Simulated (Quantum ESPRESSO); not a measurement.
## Magnetic state of EuMg2Bi2 from several starts: run 1 (ferro +)

Quantum ESPRESSO 7.5; PBE with U = 6 eV on Eu f (atomic projectors); plane waves with SSSP 1.3 efficiency PBE potentials, no spin-orbit coupling.

The signs are those of the starting moments on the seeded atoms, the atoms that are given a moment.

Input file pw.in:

```
&CONTROL
  calculation = 'scf'
  prefix = 'pwscf'
  outdir = './tmp'
  pseudo_dir = './pseudo'
  disk_io = 'nowf'
/
&SYSTEM
  ibrav = 0
  celldm(1) = 8
  nat = 5
  ntyp = 3
  ecutwfc = 50
  ecutrho = 400
  nbnd = 39
  occupations = 'smearing'
  smearing = 'fd'
  degauss = 0.00367493
  nspin = 2
  starting_magnetization(1) = 0.4118
  starting_magnetization(2) = 0
  starting_magnetization(3) = 0
/
&ELECTRONS
  conv_thr = 1d-08
  electron_maxstep = 150
  mixing_beta = 0.3
/
ATOMIC_SPECIES
Eu    151.9640 Eu.paw.z_17.atompaw.wentzcovitch.v1.2.upf
Mg     24.3050 Mg.pbe-n-kjpaw_psl.0.3.0.UPF
Bi    208.9804 Bi_pbe_v1.uspp.F.UPF
CELL_PARAMETERS alat
   1.1271271470330    0.0000000000000    0.0000000000000
  -0.5635635735165    0.9761207426262    0.0000000000000
   0.0000000000000    0.0000000000000    1.8511048469537
ATOMIC_POSITIONS crystal
Eu      0.0000000000    0.0000000000    0.0000000000
Mg      0.6666666667    0.3333333333    0.6276000000
Mg      0.3333333333    0.6666666667    0.3724000000
Bi      0.6666666667    0.3333333333    0.2499200000
Bi      0.3333333333    0.6666666667    0.7500800000
K_POINTS automatic
8 8 4 0 0 0
HUBBARD {atomic}
U Eu-4f 6.0000
```

Launch:

```sh
$ OMP_NUM_THREADS=1 mpirun -n 4 pw.x -nk 4 -in pw.in > pw.out
```

**Question.** What does this run give for the spin moment in the atom's sphere?

By Hund's rule a half-filled 4f shell holds seven parallel spins, so Eu carries about 7 μB. The site moments add up to 6.89 μB, near the cell's 7.00 μB; the rest lies between the atoms. Symmetry leaves 3 kinds of site among the 5 atoms, and equivalent atoms carry values of equal size.

Spin density in the ac plane at fractional y = 0.333, with atoms of Mg and Bi within 0.2 Å of it.

Valence density in the ac plane at fractional y = 0.333, with atoms of Mg and Bi within 0.2 Å of it. It is the smooth field of the valence electrons, not physical close to the nuclei.

Spin moment in the atom's sphere by atom:

```tsv
atom	spin moment in the atom's sphere (μB)
Eu1	6.96
Mg2	-0.01
Mg3	-0.01
Bi4	-0.02
Bi5	-0.02
```

This step gave:

```
magnetization          : 7 μB
absolute magnetization : 7.227 μB
final state            : ferromagnetic
```

Ten even steps from '_' (-0.50 × 1e-2 e/Å³) to '@' (1.73 × 1e-2 e/Å³), each cell a mean:
```
**%%@@%%**++----::::::----==
++######++==----::::::----==
==++++++==----::::::::::----
----==------::::::::::::::::
::::::::::::::::::::::::::::
..::::::........::::::......
................::::::......
............................
..............::......::....
..............::::::::::....
..::::::....................
..::::::....................
..::::::....................
....::......................
....::..........::::::......
..::::::......::..::..::....
::::::::::..__....::....__..
::--------::..__..__..__..::
--======----::__________..--
==++**++++==::..______..::--
**##%%##**==--::......::--==
**%%@@@@**++----::::::----==
```
Columns run along a (4.8 Å), rows up along c (7.8 Å). Atoms in or near the plane, at fractional coordinates: Mg at (0.67, 0.63), Bi at (0.67, 0.25).

Ten steps, logarithmic in the rise over the least value, from '0' (-0.6 e/Å³) to '9' (5.7 e/Å³), each cell a mean:
```
55555555555555
55555555555555
55555555555555
55555555555555
55555555555555
55555555555555
55555555555555
55555555555555
55555555555555
55555555555555
55555555555555
55555555555555
55555555555555
55555556666655
55555567898765
55555568999865
55555568909865
55555567999865
55555556777655
55555555666555
55555555555555
55555555555555
```
Columns run along a (4.8 Å), rows up along c (7.8 Å). Atoms in or near the plane, at fractional coordinates: Mg at (0.67, 0.63), Bi at (0.67, 0.25).

Measured cost of this study's runs, whether or not they are used above (Quantum ESPRESSO's pw.x, SCF, EuMg2Bi2, cutoff 680.3 eV), all on 4 MPI ranks of Arm Neoverse V1, shared host:

| level | atoms | k-mesh | wall time |
| --- | --- | --- | --- |
| PBE+U, spin-polarised | 5 | 8×8×4 | 3.3 min |
| PBE+U, spin-polarised | 10 | 8×4×4 | 18 min |
| PBE+U | 5 | 8×8×4 | 8.3 min |

[Logs and program files are shortened in this print: banners, set-up blocks, solver, clock and traceback lines can be left out without a mark of their own.]

[Logs are printed without paths, hosts, clocks, repeated set-up lines and the standing remarks that a program may print on its own settings, such as how far it seeks lower states.]

[Hosts, paths, dates, database ids (printed as entryN), source tags and the programs' standing remarks are cut or masked in the printed files.]

[Where a cell is said to come from a database of computed structures, the database is the Materials Project.]
